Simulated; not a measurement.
# V_O (site 1) (+2) in a 96-atom cell of HfO2 (P2_1/c), part 2 of 2

How does the lattice of HfO2 (P2_1/c) respond to V_O (site 1) at charge +2, and which states lie at the filling edge? The model is a cell of 96 host atoms with 1 O taken out.

Plane-wave PAW DFT, r2SCAN; relaxation and single points of a defect supercell at fixed charge in a uniform background.

So far: Starting point; Relaxing the atoms, r2SCAN.

**3. Single point**

Level of this step: plane-wave PAW DFT, r2SCAN; single point of a charged defect supercell on the structure relaxed with r2SCAN; PAW set soft_1.

The relaxed structure is kept and the sampling changed to a 2×2×2 shifted mesh. This run also reports how far each state near the gap is spread.

The sampling is now a 2×2×2 shifted mesh.

qp2.point/input.yaml

```yaml
crystal:
  checkpoint: "../qp2.relax.run"
  host: checkpoint
total_charge: 2
basis:
  ecutwfc: 500
  xc_grid: 2
hamiltonian:
  xc: r2scan
  pseudopotentials: { kind: paw, paw: { folder: soft_1 } }
kpoints:
  mp_grid: { grid: [2, 2, 2], shift: [0.5, 0.5, 0.5] }
scf:
  occupations: { method: fermi_dirac, width: 0.01 }
  max_iter: 80
output:
  forces: true
  eigenvalues: true
  charged_corrections:
    epsilon: [[5.04, 0.0, 0.14], [0.0, 5.07, 0.0], [0.14, 0.0, 4.75]]
    static_epsilon: [[20.65, 0.0, 1.35], [0.0, 18.84, 0.0], [1.35, 0.0, 15.26]]
    defect_position: [0.534971, 0.583262, 0.422132]
  eigenstates: { localisation: true }
  populations: true
  band_densities: [{ bands: [v1, v1] }, { bands: [c1, c1] }]
  write_density: true
  write_potential: true
  volumetric_format: npy
checkpoint:
  read: "../qp2.relax.run"
  write: "../qp2.point.run"
  compress: false
  write_wavefunctions: false
  write_every: 100000
```

Launch:

```console
dft run input.yaml --threads 10 --pin off --max-ram 37683MiB --backend cuda --events-out ev --progress --plain --runs-dir out
```

Numbers of over 12 decimals in the logs are rounded to 6 here.

The log of the run:

```text
[...]
crystal.checkpoint: the structure is that of <dir>, a `relax` run, at its step 5: its result, under r2scan at a charge of 2 e; 95 atoms read, 0 with a starting moment; crystal.structure_sha256 for this input is
[...]
GPU FFT provider: cuFFT
GPU libraries: cuBLAS 13.8.2, cuFFT 12.4.0, cuSOLVER 12.3.4
Crystal: 95 atoms, lattice volume = 1107.655 Å³
Basis set: ecut = 500 eV, 28081 PW (Γ), exchange–correlation on 150×160×160 points (8 copies of the dense FFT grid, shifted against one another)
Bands: 725, of which v1, the nominal top of the filled ones, is band 604 counted from 1 (603 counted from 0)
Symmetry: 1 space group operations
[...]
k-points: 4 of 8 (time reversal used)
[...]
Stability of the state it starts from, as read at its close in the unpolarized treatment: not read negative (Ritz values of 1 − χ₀K, real part plus size of imaginary part, from 1.0 to 1.3, by its mixing steps under no symmetry)
[...]
GPU buffer pool allocated for 480000 grid points (all kernels)
[...]
SCF iter   4: F=-539527.903192 eV  HF=-539527.903192 eV  |F-HF|=1.84e-8  |Δ(HF+E_count)|=   6.29e-9  Δρ=1.86e-6  dr2=2.93e-8  dr2_τ=2.37e-9  ethr=8.28e-12  ⟨swp⟩=11.0  Hψ=30922  notcnv=0
SCF 1 converged in 4 iterations: F = -539527.903192 eV  dr2 = 2.93e-8
[...]
SCF converged after 4 iterations
Free energy (F): -539527.903192 eV
[...]
Internal energy: -539527.903192 eV  (E = F + TS)
E sigma→0 (E₀):  -539527.903192 eV
Fermi energy:    14.486845 eV
[...]
--- Forces (eV/Å), atoms counted from 1 ---
  atom   1  Hf     0.00406738     0.00149437    -0.00327273
  atom   2  Hf     0.00201964     0.00810040    -0.00758169
  [... 8 atoms left out ...]
  atom  11  O     -0.00339163     0.00275193    -0.00503881
  [... 10 atoms left out ...]
  atom  22  O      0.00122592    -0.00378076    -0.00159851
  [... 12 atoms left out ...]
  atom  35  O      0.00368590    -0.00347637     0.00609119
  [... 17 atoms left out ...]
  atom  53  O     -0.00204601     0.00018418    -0.00852706
  [... 19 atoms left out ...]
  atom  73  Hf    -0.00798885     0.00465839    -0.01486387
  [... 7 atoms left out ...]
  atom  81  O      0.00565160     0.00464440     0.00829975
  [... 5 atoms left out ...]
  atom  87  Hf     0.00032691     0.00884080     0.00451128
  [... 2 atoms left out ...]
  atom  90  O     -0.00334282    -0.01575569    -0.00020218
  [... 1 atom left out ...]
  atom  92  O      0.00531140    -0.00014319    -0.00167976
  [... 3 atoms left out ...]
  max |Σ_I F_I| component: 1.29e-3 eV/Å
[...]
F Makov-Payne    = n/a  (the rows are of the electrons' constant alone; dft place-levels tells what screens the charge)
[...]
--- Band table (eV) ---
[...]
[... further k-points left out ...]
--- Löwdin populations: 95 sites ---
  site symbol       q [e]
     0     Hf     24.4895
     1     Hf     24.5022
  [... 8 atoms left out ...]
    10      O      6.6866
  [... 10 atoms left out ...]
    21      O      6.6922
  [... 12 atoms left out ...]
    34      O      6.6913
  [... 17 atoms left out ...]
    52      O      6.7227
  [... 19 atoms left out ...]
    72     Hf     24.4921
  [... 7 atoms left out ...]
    80      O      6.6905
  [... 5 atoms left out ...]
    86     Hf     24.4920
  [... 2 atoms left out ...]
    89      O      6.7341
  [... 1 atom left out ...]
    91      O      6.6911
  [... 3 atoms left out ...]
  spilling = 0.002661 (of n_electrons = 1208.000000)
--- Band densities, each state counted as filled ---
  window                                       electrons  max residual (eV)  cut levels
  bands: [v1, v1]                               2.000000             1.7e-9           0
  bands: [c1, c1]                               2.000000             1.3e-4           0
```

Wall time 12 s (1 × NVIDIA H100 80GB HBM3 with 10 threads of AMD EPYC 7R13 (Zen 3), shared host); peak memory 4 GiB.

In the SCF lines HF is the Harris–Foulkes energy and dr2 the Hartree energy of the density residual, in eV; the loop may stop once dr2 is under the threshold and the program's other checks hold. Hψ counts applications of the Hamiltonian.

Under r2SCAN at a 2×2×2 shifted mesh the largest force component on this structure is 0.02 eV/Å.

States next to the filling edge at the first k-point, on the run's own zero (eigenstates.tsv). The participation number counts the atoms that a state is spread over, of 95; bands count from 0.

```
spin  band  energy (eV)  occupation  participation  largest share on  share
both   598       12.060        2.00           36.8               O10   0.08
both   599       12.111        2.00           42.5               O47   0.05
both   600       12.167        2.00           56.3               O92   0.03
both   601       12.208        2.00           35.1               O93   0.05
both   602       12.348        2.00           17.9               O47   0.10
both   603       12.447        2.00           20.0               O24   0.07
both   604       16.524        0.00            9.9               Hf2   0.24
both   605       17.298        0.00           46.5               Hf2   0.07
both   606       17.394        0.00           58.5              Hf40   0.04
both   607       17.467        0.00           66.8               Hf3   0.03
both   608       17.593        0.00           42.6              Hf73   0.08
```

Under r2SCAN at the first k-point of a 2×2×2 shifted mesh, the highest filled state is spread over 20 of 95 atoms, and the lowest empty one, 4.08 eV above it, is spread over 10 of 95 atoms.

Löwdin populations of the atoms near the centre, and their excess over far atoms of the same element, which can also hold differences between inequivalent host sites (the log counts sites from 0):

```
atom  distance from the centre (Å)  electrons  excess
 O90                          2.17      6.734   0.045
Hf73                          2.27     24.492   0.019
 Hf2                          2.29     24.502   0.029
Hf87                          2.31     24.492   0.019
 O22                          2.40      6.692   0.003
 O81                          2.52      6.690   0.001
 O35                          2.70      6.691   0.002
 O11                          2.71      6.687  -0.003
```

Smooth density of the highest filled band in the ab plane at fractional z = 0.422, through the centre, with atoms of Hf and O within 0.45 Å of it.

Ten steps, logarithmic in the rise over the least value, from '_' (0.00 Å⁻³) to '@' (0.11 Å⁻³), each cell a mean:
```
..::::..________________________________________....______
__________________________________________________________
____________....__________________________________________
..__________....____________________________________..::::
::..______________________________________________..::----
..__________________________________________________..::::
__..______________________________________________________
====::________________________________________________..--
%%##--______________________________________________..--**
@@@@**--..__________________________________________..--**
##@@%%++::____________________________________________..::
++****==::______________________________________________..
..::::..________________________________________....______
__________________________________________________________
____________..____________________________________________
..__________..______________________________________..::::
::..______________________________________________..::----
..__________________________________________________..::::
__________________________________________________________
----::__________________________________________________::
####--______________________....______________________::==
%%@@**--..__________________..::..____________________::++
**@@%%++::____________________..::..____________________..
==**++--..______________________________________....____..
```
Columns run along a (10.2 Å), rows up along b (10.4 Å). Atoms in or near the plane, at fractional coordinates: Hf at (0.34, 0.47), O at (0.04, 0.08), Hf at (0.36, 0.98), O at (0.03, 0.58), Hf at (0.86, 0.48), O at (0.53, 0.08), Hf at (0.87, 0.98).

Smooth density of the lowest empty band in the ab plane at fractional z = 0.422, through the centre, with atoms of Hf and O within 0.45 Å of it.

Ten even steps from '0' (0.00 Å⁻³) to '9' (0.17 Å⁻³), each cell a mean:
```
00000000000000000000000000000
00000000000000000000000000000
00000000000000000000000000000
00000000000000000000000000000
00000000000000000000000000000
00000000000000000000000000000
00000000000000112200100000000
00000000000012234310000000000
00000000000134555410000000000
00000000001367776420000000000
00000000001699875420000000000
00000000010499754310000000000
00000000113123322100000000000
00000001321100000000000000000
00000000110000000000000000000
00000000000000000000000000000
00000000000000000000000000000
00000000000000000000000000000
00000000000000000000000000000
00000000000000000000000000000
00000000000000000000000000000
00000000000000000000000000000
00000000000000000000000000000
00000000000000000000000000000
```
Columns run along a (10.2 Å), rows up along b (10.4 Å). Atoms in or near the plane, at fractional coordinates: Hf at (0.34, 0.47), O at (0.04, 0.08), Hf at (0.36, 0.98), O at (0.03, 0.58), Hf at (0.86, 0.48), O at (0.53, 0.08), Hf at (0.87, 0.98).

Electrostatic potential energy in the ab plane at fractional z = 0.422, through the centre, with atoms of Hf and O within 0.45 Å of it. With pseudopotentials it is smooth inside the atoms' cores, unlike the true potential.

Ten even steps from '0' (-20 eV) to '9' (19 eV), each cell a mean:
```
89999997301104899999986102016
99999988510026899999987410147
99999867764568999998767755678
99988778888899999887678888899
98765678999999998755678999999
98521257899999998532368899999
97520147899999997532368999999
98643468999999998765678999999
32577788999999998888778999998
00179998887888999999888877884
00389988643467899999987532365
77999986200037899999986200037
99999985101026899999985101026
99999986200047999999986300147
99999767643578999998778754578
99988767887899999888778888899
99866678999999998755688999999
98632367899999987421468999999
97521257999999986311368999999
98643468999999987533578999999
43576788999999633677788999998
00078898887787100489998877785
00289998742246200599987521255
66899987400015777999986201026
```
Columns run along a (10.2 Å; values clipped at the 3rd and 97th percentile), rows up along b (10.4 Å). Atoms in or near the plane, at fractional coordinates: Hf at (0.34, 0.47), O at (0.04, 0.08), Hf at (0.36, 0.98), O at (0.03, 0.58), Hf at (0.86, 0.48), O at (0.53, 0.08), Hf at (0.87, 0.98).

From the caveats of place-levels on the r2SCAN run of this state at a 2×2×2 shifted mesh, each cut to its opening words:

- charge +2: it parts from the run at its places by a charge that spreads by about 2.1 Å along one vector (1.7 Å or more is wide), by its potential at epsilon [[5.04, 0, [...]
- charge +2: its alignment with the host at atomic sites is doubtful: the mean over the far sites moves by +0.0524 eV from their farther parts to their nearer, more than [...]

**4. Results**

```
charge                                                                 : +2
total moment                                                           : none, the run has no spin polarisation
energy gained in the first finished relaxation of this state as set up : 4.38 eV, from the randomly displaced start
largest displacement from the ideal sites                              : 0.37 Å
atoms nearest to the centre                                            : O 2.17, Hf 2.27, Hf 2.29, Hf 2.31, O 2.40, O 2.52 Å
highest filled state at the first k-point                              : spread over 20 of 95 atoms
lowest empty state at the first k-point                                : 4.08 eV above it, spread over 10 of 95 atoms
```

At charge +2 the cell relaxes by 4.38 eV from its start (a figure that depends in part on that start) in its first finished relaxation; after the last one (r2SCAN) atoms stand up to 0.37 Å from the ideal sites; at the first k-point the highest filled state is spread over 20 of 95 atoms and the lowest empty one lies 4.08 eV above it. place-levels (r2SCAN) holds charge +2 at 0 μB, and puts (+2/+1) at 2.84 eV above the valence top, with a gap of 4.60 eV. The energy fell by 4.382 eV from the randomly displaced start; against the sites as typed, O90 ends farthest off, by 0.37 Å, once the mean shift is taken out. Against a neutral run at the same places, place-levels reads the difference in charge as wide (2.08 Å where it is widest against the cell, wide from 1.75 Å); the carrier so read can be that of either run. Limits: r2SCAN makes the gap too small and tends to spread out bound carriers; spin–orbit coupling, which can matter with heavy atoms, is left out.

[Logs are printed without paths, hosts, clocks, repeated set-up lines and the standing remarks that a program may print on its own settings, such as how far it seeks lower states.]

[Hosts, paths, dates, database ids (printed as entryN), source tags and the programs' standing remarks are cut or masked in the printed files.]

[A defect's name tells the site on which it was built; relaxed atoms can leave that site.]

[For some hosts the program warned that the k-mesh of the response run may be too coarse for force constants and the static dielectric constant; such warnings are not shown here.]
